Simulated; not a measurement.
# Charge state −2 of Li_Al in Al2O3 (R-3c)

One charge state (−2) of a substitutional impurity in Al2O3 (R-3c), run in a cell of 80 host atoms with 1 Al taken out and 1 Li put in.

Main program and level: unnamed code; plane-wave PAW DFT, PBEsol; relaxation and single points of a defect supercell at fixed charge in a uniform background.

### 1. Set-up

The cell holds 80 atoms: 31 Al, 1 Li and 48 O. Cell: a = 10.278 Å, b = 10.278 Å, c = 10.278 Å, α = 55.3°, β = 55.3°, γ = 55.3°. It derives from Al2O3 (space group R-3c). Nearest the centre at fractional (0.426, 0.426, 0.426): Li2 at 0.00 Å, O49 at 1.86 Å, O20 at 1.86 Å, O26 at 1.86 Å, O47 at 1.97 Å, O25 at 1.97 Å, O18 at 1.97 Å, Al1 at 2.66 Å. The cell carries charge −2.

Structure file:

```xyz
80
Lattice="4.7733 2.7559 8.6752 -4.7733 2.7559 8.6752 0.0000 -5.5117 8.6752" Properties=species:S:1:pos:R:3 pbc="T T T"
Al    0.0000    0.0000    8.4317
Li    0.0000    0.0000   11.0876
Al    0.0000    0.0000    1.9253
Al    0.0000    0.0000    4.5811
O     0.9268   -1.3779    5.4220
O     1.6567    0.1137    7.5908
O    -1.6567   -0.1137    5.4220
O     0.7299    1.4916    5.4220
O    -0.7299   -1.4916    7.5908
O    -0.9268    1.3779    7.5908
Al    0.0000   -2.7559   12.7694
Al    0.0000   -2.7559   15.4252
Al    0.0000   -2.7559    6.2629
Al    0.0000   -2.7559    8.9188
O     0.9268   -4.1338    9.7597
O     1.6567   -2.6422   11.9285
O    -1.6567   -2.8696    9.7597
O     0.7299   -1.2642    9.7597
O    -0.7299   -4.2475   11.9285
O    -0.9268   -1.3779   11.9285
Al   -2.3867    1.3779   12.7694
Al   -2.3867    1.3779   15.4252
Al   -2.3867    1.3779    6.2629
Al   -2.3867    1.3779    8.9188
O    -1.4598    0.0000    9.7597
O    -0.7299    1.4916   11.9285
O    -4.0434    1.2642    9.7597
O    -1.6567    2.8696    9.7597
O    -3.1166   -0.1137   11.9285
O    -3.3135    2.7559   11.9285
Al   -2.3867   -1.3779   17.1070
Al   -2.3867   -1.3779   19.7628
Al   -2.3867   -1.3779   10.6005
Al   -2.3867   -1.3779   13.2564
O    -1.4598   -2.7559   14.0973
O    -0.7299   -1.2642   16.2661
O    -4.0434   -1.4916   14.0973
O    -1.6567    0.1137   14.0973
O    -3.1166   -2.8696   16.2661
O    -3.3135    0.0000   16.2661
Al    2.3867    1.3779   12.7694
Al    2.3867    1.3779   15.4252
Al    2.3867    1.3779    6.2629
Al    2.3867    1.3779    8.9188
O     3.3135    0.0000    9.7597
O     4.0434    1.4916   11.9285
O     0.7299    1.2642    9.7597
O     3.1166    2.8696    9.7597
O     1.6567   -0.1137   11.9285
O     1.4598    2.7559   11.9285
Al    2.3867   -1.3779   17.1070
Al    2.3867   -1.3779   19.7628
Al    2.3867   -1.3779   10.6005
Al    2.3867   -1.3779   13.2564
O     3.3135   -2.7559   14.0973
O     4.0434   -1.2642   16.2661
O     0.7299   -1.4916   14.0973
O     3.1166    0.1137   14.0973
O     1.6567   -2.8696   16.2661
O     1.4598    0.0000   16.2661
Al    0.0000    2.7559   17.1070
Al    0.0000    2.7559   19.7628
Al    0.0000    2.7559   10.6005
Al    0.0000    2.7559   13.2564
O     0.9268    1.3779   14.0973
O     1.6567    2.8696   16.2661
O    -1.6567    2.6422   14.0973
O     0.7299    4.2475   14.0973
O    -0.7299    1.2642   16.2661
O    -0.9268    4.1338   16.2661
Al    0.0000    0.0000   21.4446
Al    0.0000    0.0000   24.1004
Al    0.0000    0.0000   14.9382
Al    0.0000    0.0000   17.5940
O     0.9268   -1.3779   18.4349
O     1.6567    0.1137   20.6037
O    -1.6567   -0.1137   18.4349
O     0.7299    1.4916   18.4349
O    -0.7299   -1.4916   20.6037
O    -0.9268    1.3779   20.6037
```

The host's dielectric constants go in as inputs: (3.29, 3.29, 3.26) for the electrons alone, (9.66, 9.66, 11.75) with the ions, from a response run on this crystal (DFPT, PBEsol) at that run's own cell.

The cell's shortest repeat is 9.5 Å.

### 2. Relaxing the atoms, PBEsol

Each atom starts 0.05 Å or so off its site in a random direction: a symmetric start keeps its symmetry, and would miss off-centre moves and Jahn–Teller distortions. Forces are taken at one point at (¼, ¼, ¼). The cell holds 2 electrons more than the neutral one, with a uniform background that keeps it neutral on the whole.

qm2.relax/input.yaml

```yaml
crystal:
  lattice:
    - [2.38665266, 1.37793456, 4.33762254]
    - [-2.38665266, 1.37793456, 4.33762254]
    - [0.0, -2.75586912, 4.33762254]
  atoms:
    - { symbol: Al, position: [0.6479532, 0.6479532, 0.6479532] }
    - { symbol: Al, position: [0.8520468, 0.8520468, 0.8520468] }
    - { symbol: Al, position: [0.1479532, 0.1479532, 0.1479532] }
    - { symbol: Al, position: [0.3520468, 0.3520468, 0.3520468] }
    - { symbol: O, position: [0.44416831, 0.05583169, 0.75] }
    - { symbol: O, position: [0.94416831, 0.25, 0.55583169] }
    - { symbol: O, position: [0.05583169, 0.75, 0.44416831] }
    - { symbol: O, position: [0.75, 0.44416831, 0.05583169] }
    - { symbol: O, position: [0.25, 0.55583169, 0.94416831] }
    - { symbol: O, position: [0.55583169, 0.94416831, 0.25] }
  supercell: [2, 2, 2]
  defects: [{ substitution: { at: 1, symbol: Li } }]
total_charge: -2
basis:
  ecutwfc: 420
  xc_grid: 2
hamiltonian:
  xc: pbesol
  pseudopotentials: { kind: paw, paw: { folder: soft_1 }, xc_functional: pbe }
kpoints:
  mp_grid: { grid: [1, 1, 1], shift: [0.25, 0.25, 0.25] }
scf:
  occupations: { method: fixed }
  max_iter: 60
output:
  forces: true
  charged_corrections: { epsilon: [3.29, 3.29, 3.26], static_epsilon: [9.66, 9.66, 11.75] }
relax:
  f_tol: 0.02
  max_steps: 80
  random_displacement: { amplitude: 0.05, seed: 9409 }
checkpoint:
  write: "../qm2.relax.run"
  compress: false
  write_wavefunctions: true
  write_every: 100000
```

Started as:

```bash
$ dft run input.yaml --threads 4 --pin off --max-ram 7536MiB --backend cpu --events-out ev --progress --plain --runs-dir out
```

Numbers of over 12 decimals in the logs are rounded to 6 here.

What it wrote:

```text
[... repeated set-up lines and file paths are left out, and long positions are rounded to six places ...]
Engine: dft, aarch64-unknown-linux-gnu
Pseudopotentials: kind: paw
Pseudopotential: Al, paw, valence charge 3, recommended cutoff 420 eV (normal), soft_1/Al.paw
Pseudopotential: Li, paw, valence charge 3, recommended cutoff 420 eV (normal), soft_1/Li.paw
Pseudopotential: O, paw, valence charge 6, recommended cutoff 420 eV (normal), soft_1/O.paw
Functional definition: PBEsol
  exchange = pbesol_x
  correlation = pbesol_c
Crystal: 80 atoms, lattice volume = 684.717 Å³
Basis set: ecut = 420 eV, 13355 PW (Γ), exchange–correlation on 144×144×144 points (8 copies of the dense FFT grid, shifted against one another)
Bands: 273, of which v1, the nominal top of the filled ones, is band 193 counted from 1 (192 counted from 0)
Symmetry: 1 space group operations
k-points: 1
Non-local potential: Al, projectors of the file, l = 0: 2, l = 1: 2, l = 2: 1
Non-local potential: Li, projectors of the file, l = 0: 3, l = 1: 2, l = 2: 1
Non-local potential: O, projectors of the file, l = 0: 2, l = 1: 2, l = 2: 1
PAW form: soft (Blöchl's): semilocal exchange-correlation on the pseudo side does not see the compensation charge
PAW frozen core: Al, regenerated for the run's functional, and the local potential with it (the file was generated under x = pbe(κ = 0.804, μ = 0.219515), c = pbe(β = 0.066725))
PAW frozen core: O, regenerated for the run's functional, and the local potential with it (the file was generated under x = pbe(κ = 0.804, μ = 0.219515), c = pbe(β = 0.066725))
PAW one-centre angular grid: Al, 110 points (default); XC on 64 Gauss nodes
PAW one-centre angular grid: Li, 110 points (default); XC on 64 Gauss nodes
PAW one-centre angular grid: O, 110 points (default); XC on 64 Gauss nodes
Initial density: superposition of atomic densities (chi_scale 0.1, normalization cell, long waves kept (reshape's long-wave potential 0.04 eV rms))
Initial wavefunctions: pseudopotential atomic-orbital guess
Functional: x = pbesol(κ = 0.804, μ = 0.123457), c = pbesol(β = 0.046)
SCF iter   1: F=—  HF=-43506.786227 eV  |F-HF|=—  |Δ(HF+E_count)|=         —  Δρ=1.08e-1  dr2=8.31e1  ethr=3.10e-3  ⟨swp⟩=5.0  Hψ=874  notcnv=0  defer=78
preconditioner: auto → Resta (q_TF=auto, 2.480 Å⁻¹)  ε∞=3.3  [insulator: Δε(μ)=6.981 eV  Ē_g=18.272 eV  n_scr=174 (ndim 8)  ℏωp=27.8 eV  f_vac=0.000  ε∞_Penn≈3.3]
SCF iter   2: F=—  HF=-43485.351115 eV  |F-HF|=—  |Δ(HF+E_count)|=    2.14e1  Δρ=4.11e-2  dr2=6.97e0  ethr=3.10e-3  ⟨swp⟩=3.0  Hψ=477  notcnv=0  defer=78
SCF iter   3: F=—  HF=-43483.763900 eV  |F-HF|=—  |Δ(HF+E_count)|=    1.59e0  Δρ=1.95e-2  dr2=1.79e0  ethr=1.81e-3  ⟨swp⟩=2.0  Hψ=283  notcnv=0  defer=78
SCF iter   4: F=—  HF=-43483.386470 eV  |F-HF|=—  |Δ(HF+E_count)|=   3.77e-1  Δρ=1.89e-3  dr2=1.63e-2  ethr=4.63e-4  ⟨swp⟩=4.0  Hψ=393  notcnv=0  defer=78
SCF iter   5: F=—  HF=-43483.391759 eV  |F-HF|=—  |Δ(HF+E_count)|=   5.29e-3  Δρ=1.15e-3  dr2=6.57e-3  ethr=4.23e-6  ⟨swp⟩=2.0  Hψ=476  notcnv=0  defer=78
SCF iter   6: F=—  HF=-43483.391229 eV  |F-HF|=—  |Δ(HF+E_count)|=   5.30e-4  Δρ=2.84e-4  dr2=4.23e-4  ethr=1.70e-6  ⟨swp⟩=3.0  Hψ=350  notcnv=0  defer=78
SCF iter   7: F=—  HF=-43483.391251 eV  |F-HF|=—  |Δ(HF+E_count)|=   2.18e-5  Δρ=6.61e-5  dr2=2.88e-5  ethr=1.10e-7  ⟨swp⟩=2.0  Hψ=357  notcnv=0  defer=78
SCF iter   8: F=—  HF=-43483.391258 eV  |F-HF|=—  |Δ(HF+E_count)|=   7.24e-6  Δρ=4.69e-5  dr2=1.08e-5  ethr=2.59e-9  ⟨swp⟩=4.0  Hψ=778  notcnv=0
SCF iter   9: F=-43483.391257 eV  HF=-43483.391257 eV  |F-HF|=1.97e-8  |Δ(HF+E_count)|=   1.94e-6  Δρ=5.69e-6  dr2=1.71e-7  ethr=2.59e-9  ⟨swp⟩=4.0  Hψ=660  notcnv=0
SCF 1 converged in 9 iterations: F = -43483.391257 eV  dr2 = 1.71e-7
  greatest PAW one-centre occupation: 1.000 electrons in one spin orbital (limit 2), on the Li atom at site 1 (counted from 0), in its partial waves of l = 0
relax step   1: F+E_penalty+E_count = -43483.39125653 eV  Δ(F+E_penalty+E_count) = +0.000e0 eV  max|allowed force component| = 3.078e0 eV/Å  Δτ_max = 0.0000 Å  (9 SCF iters, dr2 threshold 1.00e-5 eV, accepted)
[... the SCF cycles and remarks between the steps are left out from here to the last step ...]
relax step   2: F+E_penalty+E_count = -43485.75189895 eV  Δ(F+E_penalty+E_count) = -2.361e0 eV  max|allowed force component| = 1.690e0 eV/Å  Δτ_max = 0.0699 Å  (6 SCF iters, dr2 threshold 1.00e-4 eV, accepted)
relax step   3: F+E_penalty+E_count = -43486.84333661 eV  Δ(F+E_penalty+E_count) = -1.091e0 eV  max|allowed force component| = 5.886e-1 eV/Å  Δτ_max = 0.1798 Å  (6 SCF iters, dr2 threshold 1.00e-4 eV, accepted)
relax step   4: F+E_penalty+E_count = -43486.93065930 eV  Δ(F+E_penalty+E_count) = -8.732e-2 eV  max|allowed force component| = 2.018e-1 eV/Å  Δτ_max = 0.0666 Å  (5 SCF iters, dr2 threshold 4.20e-5 eV, accepted)
relax step   5: F+E_penalty+E_count = -43486.93635034 eV  Δ(F+E_penalty+E_count) = -5.691e-3 eV  max|allowed force component| = 6.036e-2 eV/Å  Δτ_max = 0.0356 Å  (4 SCF iters, dr2 threshold 4.79e-6 eV, accepted)
relax step   6: F+E_penalty+E_count = -43486.93925291 eV  Δ(F+E_penalty+E_count) = -2.903e-3 eV  max|allowed force component| = 2.002e-2 eV/Å  Δτ_max = 0.0196 Å  (6 SCF iters, accepted)
SCF iter   1: F=—  HF=-43486.938961 eV  |F-HF|=—  |Δ(HF+E_count)|=         —  Δρ=9.79e-5  dr2=8.14e-5  ethr=1.86e-7  ⟨swp⟩=4.0  Hψ=535  notcnv=0  defer=78
SCF iter   2: F=—  HF=-43486.939419 eV  |F-HF|=—  |Δ(HF+E_count)|=   4.58e-4  Δρ=5.20e-5  dr2=2.25e-5  ethr=2.11e-8  ⟨swp⟩=2.0  Hψ=288  notcnv=0  defer=73
SCF iter   3: F=—  HF=-43486.939413 eV  |F-HF|=—  |Δ(HF+E_count)|=   5.91e-6  Δρ=1.72e-5  dr2=1.65e-6  ethr=5.84e-9  ⟨swp⟩=2.0  Hψ=393  notcnv=0  defer=73
SCF iter   4: F=—  HF=-43486.939413 eV  |F-HF|=—  |Δ(HF+E_count)|=   3.86e-7  Δρ=5.08e-6  dr2=1.45e-7  ethr=4.27e-10  ⟨swp⟩=2.0  Hψ=361  notcnv=0  defer=73
SCF iter   5: F=-43486.939413 eV  HF=-43486.939413 eV  |F-HF|=1.56e-9  |Δ(HF+E_count)|=   2.27e-8  Δρ=1.05e-6  dr2=5.91e-9  ethr=2.59e-11  ⟨swp⟩=4.0  Hψ=684  notcnv=0
SCF 7 converged in 5 iterations: F = -43486.939413 eV  dr2 = 5.91e-9
relax step   7: F+E_penalty+E_count = -43486.93941291 eV  Δ(F+E_penalty+E_count) = -1.600e-4 eV  max|allowed force component| = 3.062e-3 eV/Å  Δτ_max = 0.0025 Å  (5 SCF iters, accepted)
NSCF: frozen V_eff on 1 k-points
the band table was solved once a step of the walk had ended and its energy, with any forces and stress, was formed, with the checks that follow a solve (1416 applications of the Hamiltonian). They found nothing against the state; [...]
SCF converged after 5 iterations
Free energy (F): -43486.939413 eV
Harris-Foulkes:  -43486.939413 eV  (|F-HF|=1.56e-9)
Internal energy: -43486.939413 eV  (E = F + TS)
E sigma→0 (E₀):  -43486.939413 eV
Fermi energy:    7.691764 eV
--- Per-component energies (eV) ---
  E_band       = 346.087763
  E_kinetic    = 9115.437022
  E_local      = -15825.263499  (includes V_loc(G=0)·N_el)
  E_nonlocal   = 2806.736560
  E_hartree    = 5957.014193
  E_xc         = -4669.864597
  E_vxc        = -5420.224907  (∫ρ·V_xc dr)
  E_paw        = -21749.921585  (= ΣΔE_a)
  E_vpaw       = -2244.666177  (= ΣTr[D̂ρ^β])
  E_aug_tail   = 0.038331  (compensation charges beyond the density's cutoff)
  E_ewald      = -19123.402969
  E_core_change = 2.287131  (= ΣΔE_core)
  E_smearing   = -0.000000  (= −TS)
  E_closure    = -0.000000  (closes the sum)
  E_deformation_potential = -36.867374  (in the stress; not in F)
  Σ components = -43486.939413   (vs F -43486.939413, Δ=0.00e0)
--- Forces (eV/Å), atoms counted from 1 ---
  atom   1  Al    -0.00050826     0.00033258     0.00042883
  atom   2  Li     0.00052892    -0.00039114     0.00038469
  [... 15 atoms left out ...]
  atom  18  O     -0.00021743     0.00052239    -0.00032648
  [... 1 atom left out ...]
  atom  20  O      0.00014259    -0.00015187    -0.00054370
  [... 4 atoms left out ...]
  atom  25  O      0.00081413    -0.00007056     0.00012286
  atom  26  O     -0.00061645     0.00006639    -0.00003213
  [... 20 atoms left out ...]
  atom  47  O     -0.00079927    -0.00090321     0.00021343
  [... 1 atom left out ...]
  atom  49  O      0.00034338     0.00090413    -0.00056474
  [... 3 atoms left out ...]
  atom  53  Al     0.00045364    -0.00025892     0.00136753
  [... 9 atoms left out ...]
  atom  63  Al    -0.00039002     0.00056101     0.00111136
  [... 17 atoms left out ...]
  max |Σ_I F_I| component: 2.88e-5 eV/Å
--- Charged-cell corrections in eV (Makov–Payne, q = -2.000 e, ε = [9.660, 9.660, 11.750]) ---
  F (periodic)     = -43486.939413  (uncorrected; the corrections below are reported, never added to it)
  E_corr1          = +0.915199  (monopole, q²α_M/2ε̄L, of the cell on which ε is isotropic)
  F Makov-Payne    = -43486.024214  (F + E_corr1; no measured alignment; for a localised charge, not one spread in a band: unchecked)
  no potential alignment in this run, which stands beside a crystal: run the host's input off dft write-host-input, and read the two finished runs by dft place-levels (neither reads a slab, a wire or a sheet, whose cell leaves a vacuum)
--- Band table (eV) ---
  k-point 0: bands = ["-33.2400", "-11.7341", "-11.2081", "-10.8030", [... 265 left out ...] "20.4460", "20.4870", "20.5270", "20.5407"]
--- Relaxed structure (7 steps of the walk, 7 accepted, 0 SCFs on fresh bases) ---
  F+E_penalty+E_count = -43486.93941291 eV   max|allowed force component| = 3.062e-3 eV/Å
  atoms:
    - { symbol: Al, position: [0.329922, 0.329238, 0.329813] }
    - { symbol: Li, position: [0.432244, 0.431591, 0.432142] }
    [... 15 atoms left out ...]
    - { symbol: O, position: [0.372312, 0.212359, 0.531890] }
    [... 1 atom left out ...]
    - { symbol: O, position: [0.267350, 0.476033, 0.636076] }
    [... 4 atoms left out ...]
    - { symbol: O, position: [0.213029, 0.531322, 0.372206] }
    - { symbol: O, position: [0.476705, 0.635503, 0.267244] }
    [... 20 atoms left out ...]
    - { symbol: O, position: [0.532002, 0.371633, 0.212917] }
    [... 1 atom left out ...]
    - { symbol: O, position: [0.636175, 0.266680, 0.476607] }
    [... 3 atoms left out ...]
    - { symbol: Al, position: [0.569280, 0.085671, 0.568509] }
    [... 9 atoms left out ...]
    - { symbol: Al, position: [0.568617, 0.568601, 0.086235] }
    [... 17 atoms left out ...]
```

Elapsed: 61 s, on 4 threads of Arm Neoverse V1, shared host; peak memory 1.4 GiB.

Relaxation path:

| step | energy less that of the first step (eV) | largest force component (eV/Å) |
| --- | --- | --- |
| 1 | 0.0000 | 3.0780 |
| 2 | -2.3606 | 1.6899 |
| 3 | -3.4521 | 0.5886 |
| 4 | -3.5394 | 0.2018 |
| 5 | -3.5451 | 0.0604 |
| 6 | -3.5480 | 0.0200 |
| 7 | -3.5482 | 0.0031 |

The atoms that moved most (Å, from the sites as typed, ahead of the random displacement, the mean shift of all atoms taken out):

| atom | dx | dy | dz | length |
| --- | --- | --- | --- | --- |
| Li2 | 0.000 | 0.000 | 0.152 | 0.152 |
| Al1 | 0.000 | 0.000 | 0.145 | 0.145 |
| O20 | -0.073 | -0.078 | 0.036 | 0.112 |
| O49 | 0.104 | -0.024 | 0.036 | 0.112 |
| O26 | -0.031 | 0.102 | 0.036 | 0.112 |
| O47 | 0.032 | 0.054 | -0.076 | 0.099 |
| O25 | -0.063 | 0.001 | -0.076 | 0.099 |
| O18 | 0.030 | -0.055 | -0.076 | 0.099 |

The largest force component ends at 0.0031 eV/Å, within the tolerance of 0.02 eV/Å. The energy fell by 3.55 eV, counted from the randomly displaced start.

Neighbours of Li2 at the end:

| atom | distance (Å) |
| --- | --- |
| O26 | 1.909 |
| O20 | 1.909 |
| O49 | 1.909 |
| O25 | 2.177 |
| O18 | 2.177 |
| O47 | 2.177 |
| Al1 | 2.663 |
| Al33 | 2.733 |
| Al63 | 2.733 |
| Al53 | 2.733 |

[end of part 1 of 2]

[Logs are printed without paths, hosts, clocks, repeated set-up lines and the standing remarks that a program may print on its own settings, such as how far it seeks lower states.]

[Hosts, paths, dates, database ids (printed as entryN), source tags and the programs' standing remarks are cut or masked in the printed files.]

[A defect's name tells the site on which it was built; relaxed atoms can leave that site.]

[For some hosts the program warned that the k-mesh of the response run may be too coarse for force constants and the static dielectric constant; such warnings are not shown here.]
